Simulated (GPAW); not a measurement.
# KF (Carobbiite): accuracy against cost in an optics calculation

Which mesh, basis and number of bands does the spectrum of KF (Carobbiite) need?

Calculated with GPAW 26.7.0; DFT, PBE, plane-wave PAW (GPAW data sets), scalar-relativistic, RPA, optical limit.

Most raw output is cut from this account.

## 1. The starting structure

The structure is cubic, space group Fm-3m (No. 225). Conventional cell: a = 5.344 Å, b = 5.344 Å, c = 5.344 Å, α = 90.00°, β = 90.00°, γ = 90.00°. Nearest to K lie 6 F at 2.67 Å. Nearest to F lie 6 K at 2.67 Å. Farther neighbours and most contacts between anions are not listed.

## 2. Ground state

First the ground state: is it a metal or has it a gap?

Input file gs.py:

```python
from ase import Atoms
from ase.dft.bandgap import bandgap
from gpaw import GPAW, PW, FermiDirac

atoms = Atoms(['K', 'F'],
              cell=[[0.000000000000, 2.671850000000, 2.671850000000],
                    [2.671850000000, 0.000000000000, 2.671850000000],
                    [2.671850000000, 2.671850000000, 0.000000000000]],
              scaled_positions=[[0.000000000000, 0.000000000000, 0.000000000000],
                                [0.500000000000, 0.500000000000, 0.500000000000]],
              pbc=[True, True, True])
atoms.calc = GPAW(mode=PW(500), xc='PBE', kpts={'size': (7, 7, 7), 'gamma': True},
                  occupations=FermiDirac(0.05), maxiter=150, txt='gs.txt')
print('energy (eV)', atoms.get_potential_energy())
print('Fermi level (eV)', atoms.calc.get_fermi_level())
print('valence electrons', atoms.calc.get_number_of_electrons())
print('gap (eV)', bandgap(atoms.calc, output=None)[0])
print('direct gap (eV)', bandgap(atoms.calc, direct=True, output=None)[0])
atoms.calc.write('gs.gpw')
```

Command:

```bash
OMP_NUM_THREADS=1 python gs.py
```

Run time: 3.2 s. Hardware: 1 thread of Arm Neoverse V2, shared host; peak memory 0.13 GiB.

There is a gap, 6.18 eV on this mesh (points off the mesh can give less), so no carriers' term is needed.

## 3. Bands for the response

At the fixed density, many empty bands are solved on the mesh of the response, since the spectrum sums over them.

Input file nscf.py:

```python
from ase.dft.bandgap import bandgap
from gpaw import GPAW, FermiDirac

calc = GPAW('gs.gpw').fixed_density(kpts={'size': (11, 11, 11), 'gamma': True}, nbands=46, convergence={'bands': 40},
                                    occupations=FermiDirac(0.001), txt='nscf.txt')
print('gap (eV)', bandgap(calc, output=None)[0])
print('direct gap (eV)', bandgap(calc, direct=True, output=None)[0])
print('top band over the Fermi level (eV)', min(calc.get_eigenvalues(kpt=k)[39] for k in range(len(calc.get_ibz_k_points()))) - calc.get_fermi_level())
calc.write('full.gpw', mode='all')
```

Command:

```bash
OMP_NUM_THREADS=1 python nscf.py
```

Run time: 41 s. Hardware: 1 thread; peak memory 0.18 GiB.

## 4. Dielectric function, RPA

Transitions between filled and empty bands, summed over the zone, give the optical response, so mesh, band count and broadening shape it.

The induced potential is part of this response.

Input file df.py:

```python
from gpaw.response.df import DielectricFunction

df = DielectricFunction('full.gpw', frequencies={'type': 'nonlinear', 'domega0': 0.03, 'omega2': 8},
                        ecut=60,
                        eta=0.15,
                        nbands=40,
                        txt='df.txt')
for direction in ['x']:
    df.get_dielectric_function(xc='RPA', direction=direction, filename=f'df_{direction}.csv')
```

Command:

```bash
OMP_NUM_THREADS=1 python df.py
```

It took 5.9 s on 1 thread; peak memory 0.26 GiB.

The Im ε, E ∥ x has structure finer than the step of the table below, so its rows give means over 0.5 eV, whole bins alone (the curve runs from 0 to 15.0 eV). Peaks (eV: height): 10.45: 1.55, 11.79: 1.24, 13.43: 1.11.

Values under the direct gap are tails of Lorentzian lines. Table of Im ε, E ∥ x by photon energy; means over each step:

| photon energy (eV) | Im ε, E ∥ x |
| --- | --- |
| 0.5 | 8.2e-4 |
| 1.0 | 0.00167 |
| 1.5 | 0.00257 |
| 2.0 | 0.00357 |
| 2.5 | 0.00471 |
| 3.0 | 0.00607 |
| 3.5 | 0.00777 |
| 4.0 | 0.01000 |
| 4.5 | 0.0132 |
| 5.0 | 0.0182 |
| 5.5 | 0.0284 |
| 6.0 | 0.0714 |
| 6.5 | 0.239 |
| 7.0 | 0.388 |
| 7.5 | 0.443 |
| 8.0 | 0.526 |
| 8.5 | 0.750 |
| 9.0 | 0.946 |
| 9.5 | 1.14 |
| 10.0 | 1.35 |
| 10.5 | 1.36 |
| 11.0 | 0.721 |
| 11.5 | 0.993 |
| 12.0 | 1.08 |
| 12.5 | 0.813 |
| 13.0 | 0.881 |
| 13.5 | 0.987 |
| 14.0 | 0.659 |
| 14.5 | 0.360 |

## 5. K-mesh of the sum at mesh points

A plain sum over mesh points converges slowly, because sharp features of the joint density of states are sampled at few places.

df.py, as its differences from that of step 4:

```diff
@@ -5,3 +5,3 @@
                         eta=0.15,
-                        nbands=40,
+                        nbands=29,
                         txt='df.txt')
```

Each run of this series follows a band step on its own mesh, and only the first axis is run.

| k-mesh of the sum at mesh points | electronic dielectric constant ε∞, mean over x, y and z (by symmetry where fewer were run) | against the last (%) | curve against the last (%) | time | memory (GiB) |
| --- | --- | --- | --- | --- | --- |
| 5×5×5 | 1.889 | -0.53 | 24.5 | 7.2 s | 0.25 |
| 6×6×6 | 1.889 | -0.53 | 17.5 | 9.8 s | 0.25 |
| 8×8×8 | 1.889 | -0.54 | 7.8 | 15 s | 0.25 |
| 11×11×11 | 1.899 | +0.00 | 0.0 | 47 s | 0.26 |

The curve's departure is the area between Im ε of a run and of the last, over the area under the last, as far as both reach. Times are for 1 thread of Arm Neoverse V2, shared host, the bands' step included.

The Im ε has structure finer than the step of the table below, so its rows give means over 0.5 eV, whole bins alone (the curve runs from 0 to 15.0 eV). Peaks (eV: height): 5×5×5 7.44: 1.14, 9.55: 1.64, 10.52: 1.31, 12.02: 1.20, 12.75: 1.09, 13.69: 1.50; 8×8×8 6.71: 0.485, 7.67: 0.673, 10.38: 1.62, 11.87: 1.29, 13.51: 1.24; 11×11×11 10.45: 1.55, 11.79: 1.24, 13.43: 1.11.

The runs together. The Im ε by photon energy; means over each step:

| photon energy (eV) | 5×5×5 | 8×8×8 | 11×11×11 |
| --- | --- | --- | --- |
| 0.5 | 8.2e-4 | 8.2e-4 | 8.2e-4 |
| 1.0 | 0.00167 | 0.00167 | 0.00167 |
| 1.5 | 0.00258 | 0.00258 | 0.00257 |
| 2.0 | 0.00359 | 0.00358 | 0.00357 |
| 2.5 | 0.00474 | 0.00473 | 0.00471 |
| 3.0 | 0.00611 | 0.00609 | 0.00607 |
| 3.5 | 0.00783 | 0.00779 | 0.00777 |
| 4.0 | 0.0101 | 0.0100 | 0.01000 |
| 4.5 | 0.0134 | 0.0132 | 0.0132 |
| 5.0 | 0.0189 | 0.0183 | 0.0182 |
| 5.5 | 0.0324 | 0.0287 | 0.0284 |
| 6.0 | 0.135 | 0.0749 | 0.0714 |
| 6.5 | 0.117 | 0.266 | 0.239 |
| 7.0 | 0.273 | 0.315 | 0.388 |
| 7.5 | 0.848 | 0.523 | 0.443 |
| 8.0 | 0.276 | 0.475 | 0.526 |
| 8.5 | 0.663 | 0.765 | 0.750 |
| 9.0 | 0.971 | 0.967 | 0.946 |
| 9.5 | 1.41 | 1.10 | 1.14 |
| 10.0 | 1.21 | 1.36 | 1.35 |
| 10.5 | 1.17 | 1.39 | 1.36 |
| 11.0 | 0.904 | 0.719 | 0.721 |
| 11.5 | 0.996 | 0.996 | 0.993 |
| 12.0 | 1.08 | 1.09 | 1.08 |
| 12.5 | 0.865 | 0.828 | 0.813 |
| 13.0 | 0.727 | 0.846 | 0.881 |
| 13.5 | 1.05 | 1.08 | 0.987 |
| 14.0 | 0.809 | 0.584 | 0.659 |
| 14.5 | 0.258 | 0.410 | 0.360 |

Even the cheapest run, 5×5×5, lies within 1 % of the last. The curve still moves by 8 % between the last two runs.

## 6. Number of bands

Each empty band adds transitions at higher energy and a little to the static response.

df.py, as its differences from that of step 5:

```diff
@@ -5,3 +5,3 @@
                         eta=0.15,
-                        nbands=29,
+                        nbands=11,
                         txt='df.txt')
```

The other runs of the series differ from it in this setting alone.

| number of bands | electronic dielectric constant ε∞, mean over x, y and z (by symmetry where fewer were run) | against the last (%) | time | memory (GiB) |
| --- | --- | --- | --- | --- |
| 11 bands | 1.532 | -19.32 | 44 s | 0.24 |
| 13 bands | 1.656 | -12.78 | 44 s | 0.24 |
| 18 bands | 1.831 | -3.60 | 44 s | 0.25 |
| 27 bands | 1.885 | -0.71 | 45 s | 0.25 |
| 40 bands | 1.899 | +0.00 | 47 s | 0.26 |

Times are for 1 thread of Arm Neoverse V2, shared host, the bands' step included.

The runs together. Table of Im ε by photon energy; read off at these points:

| photon energy (eV) | 11 bands | 18 bands | 40 bands |
| --- | --- | --- | --- |
| 0.00 | 0 | 0 | 0 |
| 0.25 | 3.5e-4 | 4.1e-4 | 4.1e-4 |
| 0.50 | 7.0e-4 | 8.3e-4 | 8.2e-4 |
| 0.75 | 0.00106 | 0.00125 | 0.00124 |
| 1.00 | 0.00142 | 0.00168 | 0.00166 |
| 1.25 | 0.00181 | 0.00213 | 0.00211 |
| 1.50 | 0.00220 | 0.00260 | 0.00257 |
| 1.75 | 0.00263 | 0.00309 | 0.00305 |
| 2.00 | 0.00308 | 0.00361 | 0.00356 |
| 2.25 | 0.00356 | 0.00416 | 0.00411 |
| 2.50 | 0.00409 | 0.00476 | 0.00470 |
| 2.75 | 0.00467 | 0.00542 | 0.00535 |
| 3.00 | 0.00532 | 0.00614 | 0.00606 |
| 3.25 | 0.00604 | 0.00694 | 0.00685 |
| 3.50 | 0.00687 | 0.00785 | 0.00775 |
| 3.75 | 0.00782 | 0.00889 | 0.00877 |
| 4.00 | 0.00894 | 0.0101 | 0.00996 |
| 4.25 | 0.0103 | 0.0115 | 0.0114 |
| 4.50 | 0.0119 | 0.0133 | 0.0131 |
| 4.75 | 0.0140 | 0.0154 | 0.0152 |
| 5.00 | 0.0167 | 0.0183 | 0.0180 |
| 5.25 | 0.0205 | 0.0222 | 0.0219 |
| 5.50 | 0.0262 | 0.0280 | 0.0277 |

From 27 bands on, the result stays within 1 % of the last run, at 97 % of its time.

## 7. Local-field cutoff

This series holds local fields. The dielectric matrix grows with this cutoff, and its cost grows faster.

Input file df.py:

```python
from gpaw.response.df import DielectricFunction

df = DielectricFunction('full.gpw', frequencies={'type': 'nonlinear', 'domega0': 0.03, 'omega2': 8},
                        ecut=10,
                        eta=0.15,
                        nbands=40,
                        txt='df.txt')
for direction in ['x']:
    df.get_dielectric_function(xc='RPA', direction=direction, filename=f'df_{direction}.csv')
```

The other runs of the series differ from it in this setting alone.

| local-field cutoff | electronic dielectric constant ε∞, mean over x, y and z (by symmetry where fewer were run) | against the last (%) | main peak (eV) | curve against the last (%) | time | memory (GiB) |
| --- | --- | --- | --- | --- | --- | --- |
| 10 eV | 2.095 | +10.76 | 10.42 | 13.0 | 46 s | 0.2 |
| 20 eV | 2.084 | +10.19 | 10.43 | 18.9 | 46 s | 0.2 |
| 40 eV | 1.936 | +2.34 | 10.45 | 6.1 | 46 s | 0.2 |
| 60 eV | 1.899 | +0.38 | 10.45 | 3.4 | 47 s | 0.26 |
| 100 eV | 1.898 | +0.32 | 10.45 | 3.1 | 47 s | 0.3 |
| 150 eV | 1.892 | +0.00 | 10.47 | 0.0 | 53 s | 0.87 |

Times are for 1 thread of Arm Neoverse V2, shared host, the bands' step included.

The Im ε has structure finer than the step of the table below, so its rows give means over 0.5 eV, whole bins alone (the curve runs from 0 to 15.0 eV). Peaks (eV: height): 10 eV 10.45: 1.66, 11.79: 1.35, 13.43: 1.22; 60 eV 10.45: 1.55, 11.79: 1.24, 13.43: 1.11; 150 eV 10.45: 1.55, 11.87: 1.33, 13.43: 1.09.

The runs together. Table of Im ε by photon energy; means over each step:

| photon energy (eV) | 10 eV | 60 eV | 150 eV |
| --- | --- | --- | --- |
| 0.5 | 9.7e-4 | 8.2e-4 | 8.0e-4 |
| 1.0 | 0.00197 | 0.00167 | 0.00163 |
| 1.5 | 0.00303 | 0.00257 | 0.00252 |
| 2.0 | 0.00420 | 0.00357 | 0.00349 |
| 2.5 | 0.00554 | 0.00471 | 0.00460 |
| 3.0 | 0.00712 | 0.00607 | 0.00593 |
| 3.5 | 0.00907 | 0.00777 | 0.00757 |
| 4.0 | 0.0116 | 0.01000 | 0.00972 |
| 4.5 | 0.0152 | 0.0132 | 0.0128 |
| 5.0 | 0.0208 | 0.0182 | 0.0176 |
| 5.5 | 0.0321 | 0.0284 | 0.0272 |
| 6.0 | 0.0786 | 0.0714 | 0.0672 |
| 6.5 | 0.260 | 0.239 | 0.223 |
| 7.0 | 0.423 | 0.388 | 0.362 |
| 7.5 | 0.489 | 0.443 | 0.414 |
| 8.0 | 0.587 | 0.526 | 0.498 |
| 8.5 | 0.864 | 0.750 | 0.720 |
| 9.0 | 1.10 | 0.946 | 0.920 |
| 9.5 | 1.31 | 1.14 | 1.12 |
| 10.0 | 1.52 | 1.35 | 1.33 |
| 10.5 | 1.43 | 1.36 | 1.37 |
| 11.0 | 0.776 | 0.721 | 0.726 |
| 11.5 | 1.14 | 0.993 | 0.971 |
| 12.0 | 1.12 | 1.08 | 1.20 |
| 12.5 | 0.892 | 0.813 | 0.862 |
| 13.0 | 0.997 | 0.881 | 0.869 |
| 13.5 | 1.08 | 0.987 | 0.976 |
| 14.0 | 0.723 | 0.659 | 0.657 |
| 14.5 | 0.399 | 0.360 | 0.359 |

From 60 eV on, the result stays within 1 % of the last run, at 87 % of its time. The whole curve is within 5 % from 60 eV on. The first run holds no local fields at all, since the cutoff lies under the shortest reciprocal vector.

## 8. Results

```json
{
 "k-mesh of the sum at mesh points": "5×5×5 (1.889, 7.2 s)",
 "number of bands": "27 bands (1.885, 45 s)",
 "local-field cutoff": "60 eV (1.899, 47 s)"
}
```

What this shows: Settings that hold the static response within 1 %: number of bands: 27 bands; local-field cutoff: 60 eV; k-mesh of the sum at mesh points: 5×5×5. The static response is most sensitive to the number of bands, where the cheapest run is off by 19.3 %. For the whole curve within 5 %: local-field cutoff: 60 eV. Converging each setting alone doesn't prove that they hold together. Convergence concerns the numerics only. Excitons and phonon-assisted transitions are missing; PBE gaps are as a rule too small, which pulls the onset down and ε∞ up. The sum runs over mesh points, so small or evenly spaced maxima can still be ripples of the mesh. In this version of GPAW the matrix elements of the optical limit are incomplete, which can lower ε − 1 by up to a tenth where first-row anions or d states rule, and shift it by more in d metals.

[Machine, clock and banner lines and Python warnings are left out of the logs.]

[Logs are printed without paths, hosts, clocks, repeated set-up lines and the standing remarks that a program may print on its own settings, such as how far it seeks lower states.]

[Hosts, paths, dates, database ids (printed as entryN), source tags and the programs' standing remarks are cut or masked in the printed files.]
